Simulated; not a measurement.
# Zinc-blende MnS, size series (64 atoms) in motion

How do the atoms of zinc-blende MnS, size series (64 atoms) move, and what local order do they keep?

Calculated with an electronic-structure code; Kohn-Sham DFT, PBE, PAW (set soft_2), plane waves.

## 1. Set-up

The cell holds 64 atoms: 32 Mn and 32 S. Its edges and angles: a = 11.200 Å, b = 11.200 Å, c = 11.200 Å, α = 90.0°, β = 90.0°, γ = 90.0°. It derives from MnS (zinc-blende), repeated 2×2×2. Zinc-blende MnS (a = 5.6 Å), 2 x 2 x 2 conventional cells; every coordinate displaced by a Gaussian of 0.05 Å.

Before any run, some limits are plain. Without a Hubbard term or exact exchange, open shells on Mn are likely too delocalised. Sampling is at Γ alone, for a cell whose shortest periodic width is 11 Å.

## 2. Dynamics started at 300 K

Without a thermostat the total energy must stay constant, which tests forces and time step. The time step is 2.0 fs.

File input.yaml:

```yaml
crystal:
  lattice:
    - [11.2, 0.0, 0.0]
    - [0.0, 11.2, 0.0]
    - [0.0, 0.0, 11.2]
  atoms:
    - { symbol: Mn, position: [0.00235, 0.99964, 0.99864], spin: 4.5 }
    - { symbol: S, position: [0.12951, 0.12713, 0.1255] }
    - { symbol: Mn, position: [0.99805, 0.24713, 0.25229], spin: 4.5 }
    - { symbol: S, position: [0.12676, 0.37593, 0.38079] }
    [... 54 atom lines left out ...]
    - { symbol: Mn, position: [0.50676, 0.74321, 0.75003], spin: 4.5 }
    - { symbol: S, position: [0.62823, 0.87484, 0.8751] }
    - { symbol: Mn, position: [0.75067, 0.50141, 0.74959], spin: 4.5 }
    - { symbol: S, position: [0.88058, 0.62361, 0.87196] }
    - { symbol: Mn, position: [0.74903, 0.75061, 0.50096], spin: 4.5 }
    - { symbol: S, position: [0.88264, 0.8743, 0.62711] }
magnetization:
  spin_polarized: true
kpoints:
  mp_grid: { grid: [1, 1, 1] }
hamiltonian:
  xc: pbe
scf:
  occupations: { method: gaussian, width: 0.05 }
output:
  forces: true
md:
  timestep: 2.0
  n_steps: 85
  ensemble: nve
  temperature: 300
  initial_velocities: maxwell_boltzmann
  seed: 2572
```

Launch:

```console
$ dft run input.yaml --threads 8 --pin off --max-ram 15872MiB --backend cpu --events-out ev --progress --plain --runs-dir out
```

The job ended after 22 min (8 threads of Arm Neoverse V2, shared host; peak memory 3.9 GiB).

The program notes that it switched symmetry off.

Rows from the run:

```
time (fs)  T (K)  potential (meV/atom)  conserved (meV/atom)
      0.0    300                   0.0                  0.00
     12.0    280                   2.6                  0.00
     22.0    257                   5.4                  0.01
     34.0    240                   7.6                  0.01
     46.0    223                   9.7                  0.00
     56.0    203                  12.4                  0.01
     68.0    191                  13.9                  0.01
     80.0    198                  13.0                  0.01
     90.0    205                  12.1                  0.01
    102.0    215                  10.8                  0.00
    114.0    215                  10.9                  0.00
    124.0    204                  12.2                  0.01
    136.0    194                  13.4                  0.01
    148.0    192                  13.7                  0.01
    158.0    200                  12.7                  0.01
    170.0    233                   8.6                  0.01
```

Mean square displacement from the first frame to the last: Mn 0.030 Å², S 0.036 Å².

The mean square displacement by time lag:

```
time lag (fs)  Mn (Å²)   S (Å²)
          2.0   3.7e-5   7.1e-5
          4.0   1.5e-4   2.8e-4
          8.0   5.8e-4  0.00112
         12.0  0.00129  0.00247
         18.0  0.00282  0.00534
         22.0  0.00411  0.00771
         26.0  0.00559   0.0103
         30.0  0.00722   0.0131
         32.0  0.00807   0.0145
         36.0  0.00986   0.0174
         40.0   0.0117   0.0201
         46.0   0.0145   0.0239
         50.0   0.0163   0.0260
         54.0   0.0181   0.0278
         58.0   0.0198   0.0291
         60.0   0.0206   0.0296
         64.0   0.0221   0.0303
         68.0   0.0234   0.0305
         74.0   0.0252   0.0300
         78.0   0.0261   0.0292
         82.0   0.0269   0.0281
         86.0   0.0276   0.0267
```

Over the second half of 170 fs the temperature averages 206 K with swings of 10 K r.m.s. The conserved energy stays within 0.01 meV/atom. From first frame to last S has the largest mean square displacement, 0.036 Å² at the end; the farthest move is 0.39 Å. The mean temperature of 206 K lies well off the 300 K of the input: without a thermostat, part of the starting kinetic energy flows into potential energy (about half from a start near a minimum). The run spans 0.17 ps, too short for its means to be equilibrium values.

## 3. Structure statistics late in the run

The g(r) is a mean over the second half; what follows it is taken at the last frame.

Density 3.29 g/cm³, 21.95 Å³ an atom.

Mean of 16 frames. Pair distribution functions g(r), in bins of 0.1 Å:

```csv
r (Å),total,Mn-Mn,Mn-S,S-S
2.15,0.00,0.00,0.00,0.00
2.25,0.18,0.00,0.37,0.00
2.35,4.40,0.00,8.81,0.00
2.45,5.39,0.00,10.80,0.00
2.55,1.70,0.00,3.40,0.00
2.65,0.15,0.00,0.30,0.00
2.75,0.03,0.00,0.05,0.00
2.85,0.00,0.00,0.00,0.00
2.95,0.00,0.00,0.00,0.00
3.05,0.00,0.00,0.00,0.00
3.15,0.00,0.00,0.00,0.00
3.25,0.00,0.00,0.00,0.00
3.35,0.00,0.00,0.00,0.00
3.45,0.00,0.00,0.00,0.00
3.55,0.00,0.00,0.00,0.00
3.65,0.12,0.25,0.00,0.23
3.75,1.10,2.52,0.00,1.89
3.85,2.91,5.86,0.00,5.78
3.95,4.30,8.03,0.00,9.18
4.05,3.46,6.96,0.00,6.89
4.15,1.28,2.71,0.00,2.39
4.25,0.22,0.37,0.08,0.37
4.35,0.31,0.04,0.59,0.00
4.45,1.09,0.00,2.17,0.00
4.55,2.33,0.00,4.66,0.00
4.65,2.91,0.00,5.82,0.00
4.75,1.90,0.00,3.80,0.00
4.85,0.92,0.00,1.85,0.00
4.95,0.22,0.00,0.44,0.00
5.05,0.03,0.00,0.06,0.00
5.15,0.02,0.02,0.00,0.06
5.25,0.04,0.06,0.00,0.10
5.35,0.19,0.42,0.00,0.34
5.45,0.52,1.23,0.00,0.83
5.55,0.94,1.70,0.00,2.08
5.65,0.92,1.62,0.01,2.06
5.75,0.50,1.13,0.03,0.80
5.85,0.44,0.42,0.53,0.29
5.95,0.89,0.06,1.70,0.09
6.05,1.64,0.01,3.25,0.04
6.15,1.74,0.00,3.47,0.00
6.25,0.87,0.00,1.73,0.00
6.35,0.25,0.00,0.50,0.00
6.45,0.03,0.02,0.03,0.03
```

Bonds by pair of elements; cutoffs follow the first minimum of g(r), held within bounds set by covalent radii, and pairs that aren't listed don't count as bonded:

```
pair A-B  cutoff (Å)  bonds  mean length (Å)  spread (Å)  shortest (Å)  B about A  A about B
    Mn-S        3.02    128             2.43       0.068          2.28          4          4
```

How many atoms have how many bonded neighbours:

```csv
element,mean,4
Mn,4,32
S,4,32
```

Bond angles (no mean is given where the spread exceeds 20°):

```csv
angle,count,mean (°),spread (°)
Mn-S-Mn,192,109,3.7
S-Mn-S,192,109,3.8
```

Rings of the network by King's shortest-path rule, up to 12 atoms, one path for each pair of neighbours; H, halogens, alkali and alkaline-earth atoms are left out, and the last column divides by all other atoms, bonded or not:

```
ring size (atoms)  rings  per network atom
                6    128                 2
```

First main peaks of g(r), for some of the pairs, lie near 3.97 Å (Mn-Mn), 2.42 Å (Mn-S) and 3.97 Å (S-S). With the cutoffs above, all Mn atoms have 4 and all S atoms have 4 bonded neighbours. The Mn-S-Mn angle averages 109° with a spread of 4°. All rings counted have 6 atoms.

## 4. Single point at the last frame

The last frame is solved once more, with the analyses that the dynamics left out.

File input.yaml:

```yaml
crystal:
  lattice:
    - [11.2, 0.0, 0.0]
    - [0.0, 11.2, 0.0]
    - [0.0, 0.0, 11.2]
  atoms:
    - { symbol: Mn, position: [0.9984, 0.00657, 0.99982], spin: 4.5 }
    - { symbol: S, position: [0.11455, 0.11799, 0.12539] }
    - { symbol: Mn, position: [0.01261, 0.24523, 0.25264], spin: 4.5 }
    - { symbol: S, position: [0.13265, 0.3778, 0.36781] }
    [... 54 atom lines left out ...]
    - { symbol: Mn, position: [0.48872, 0.75686, 0.73918], spin: 4.5 }
    - { symbol: S, position: [0.61835, 0.86308, 0.88251] }
    - { symbol: Mn, position: [0.74426, 0.49678, 0.74618], spin: 4.5 }
    - { symbol: S, position: [0.87465, 0.62034, 0.88035] }
    - { symbol: Mn, position: [0.74585, 0.75057, 0.50376], spin: 4.5 }
    - { symbol: S, position: [0.85954, 0.8687, 0.63779] }
magnetization:
  spin_polarized: true
kpoints:
  mp_grid: { grid: [1, 1, 1] }
hamiltonian:
  xc: pbe
scf:
  occupations: { method: gaussian, width: 0.05 }
output:
  forces: true
  stress: true
  populations: true
  dos:
    method: { smearing: { sigma: 0.1 } }
    de: 0.1
    projected: { site_lists: { Mn: [Mn], S: [S] } }
  eigenvalues: true
  write_density: true
  write_potential: true
  volumetric_format: npy
```

Run time: 49 s. Hardware: 8 threads; peak memory 3.6 GiB.

The program notes that the stability of the SCF solution was not settled.

Read from the output:

```yaml
free_energy: -153657.2869 eV
free_energy_per_atom: -2400.8951 eV/atom
scf_cycles: 18
pressure: 0.2211 GPa
r_m_s_force_component: 0.3758 eV/Å
longest_force: 1.154 eV/Å
fermi_energy: 7.413 eV
levels_partly_filled_by_over_2_per_cent: 7
total_moment: 154 μB
absolute_moment: 154 μB
spilling_of_the_projection: 0.008018
```

Length of the force by element:

| element | coordination | atoms | mean length of the force (eV/Å) | spread | least | most |
| --- | --- | --- | --- | --- | --- | --- |
| Mn | all | 32 | 0.538 | 0.228 | 0.0688 | 0.971 |
| S | all | 32 | 0.666 | 0.248 | 0.135 | 1.15 |

Löwdin charges by element (they lack the spilled electrons, 0.084 e an atom on average):

```csv
element,coordination,atoms,mean charge (e),spread,least,most
Mn,all,32,1.03,0.0158,0.997,1.05
S,all,32,-0.860,0.0178,-0.914,-0.824
```

Magnetic moments by element:

| element | coordination | atoms | mean moment (μB) | spread | least | most |
| --- | --- | --- | --- | --- | --- | --- |
| Mn | all | 32 | 4.05 | 0.0748 | 3.92 | 4.18 |
| S | all | 32 | 0.103 | 0.0051 | 0.0952 | 0.117 |

Density of states as counts of states in windows of 1 eV (from the Fermi level), total and the larger projections:

```
from (eV)  to (eV)  total up  total down  Mn d   S p  Mn s
      -10       -7       0.0         0.0   0.0   0.0   0.0
       -7       -6       0.1         0.0   0.0   0.1   0.0
       -6       -5      35.7         6.4   8.6  27.6   5.3
       -5       -4      58.6        31.4  31.8  52.8   4.3
       -4       -3      44.9        53.8  51.2  45.6   0.5
       -3       -2      57.0         4.5  49.1   9.6   1.0
       -2       -1      27.1         0.0  15.8   9.3   0.4
       -1        0      29.5         3.7  15.4  16.2   0.1
        0        1       3.5        52.7  48.7   2.6   0.9
        1        2       0.5        64.4  57.5   2.9   1.0
        2        3       7.2        37.9  29.2   7.1   2.6
        3        4       6.1         7.0   1.9   1.8   4.4
        4        5      26.8         8.3   1.2   3.5  10.2
```

Between -26 and -10 eV lie 64 more states.

The stored curve holds about 417 of the 672 electrons; the rest, give or take the few that broadening carries across the Fermi level, lie in deeper levels below its range.

The levels nearest the highest filled one (over half full), pooled over k-points and spins:

```
level less the highest filled one (eV)  occupation
                                -0.530           1
                                -0.500           1
                                -0.476           1
                               -0.0402       0.904
                                -0.011       0.683
                                     0       0.566
                                0.0195        0.35
                                0.0283       0.263
                                0.0432       0.146
                                0.0599       0.063
                                0.0801       0.018
                                0.0946       0.006
```

Mean Löwdin charges: Mn +1.03, S -0.86 e (they miss 0.80 % of the electrons, so they add up to more than the cell's charge). The cell holds a total moment of 154 μB; no search proves this magnetic order the lowest. Within 0.4 eV of the Fermi level the largest share is Mn d (85 % of the projected weight).

## 5. What came out

```yaml
mean_temperature_second_half: 205.6 K
temperature_swing_second_half: 10.09 K
slope_of_the_conserved_energy_against_time_by_least_squares: 0.0346 meV/atom/ps
free_energy_per_atom: -2400.8951 eV/atom
density: 3.29 g/cm³
pressure: 0.2211 GPa
r_m_s_force_component: 0.3758 eV/Å
wall_time_of_the_2_dft_runs: 23 min
```

What this shows: Over the second half of 170 fs the temperature averages 206 K with swings of 10 K r.m.s. The conserved energy stays within 0.01 meV/atom. The mean temperature of 206 K lies well off the 300 K of the input: without a thermostat, part of the starting kinetic energy flows into potential energy (about half from a start near a minimum). The run spans 0.17 ps, too short for its means to be equilibrium values. With the cutoffs above, all Mn atoms have 4 and all S atoms have 4 bonded neighbours. 7 levels are partly filled, by over 2 % (at Γ alone): no clear gap opens at this level. The cell holds a total moment of 154 μB; no search proves this magnetic order the lowest.

Caveats: The run was spin polarised, started with 32 parallel moments, ending at 154.0 μB in the cell; that starting order needn't be the real material's, and it bears on forces, charges and levels. The pressure of a single frame lacks the kinetic term, about 0.13 GPa here.

[Logs are printed without paths, hosts, clocks, repeated set-up lines and the standing remarks that a program may print on its own settings, such as how far it seeks lower states.]

[Hosts, paths, dates, database ids (printed as entryN), source tags and the programs' standing remarks are cut or masked in the printed files.]
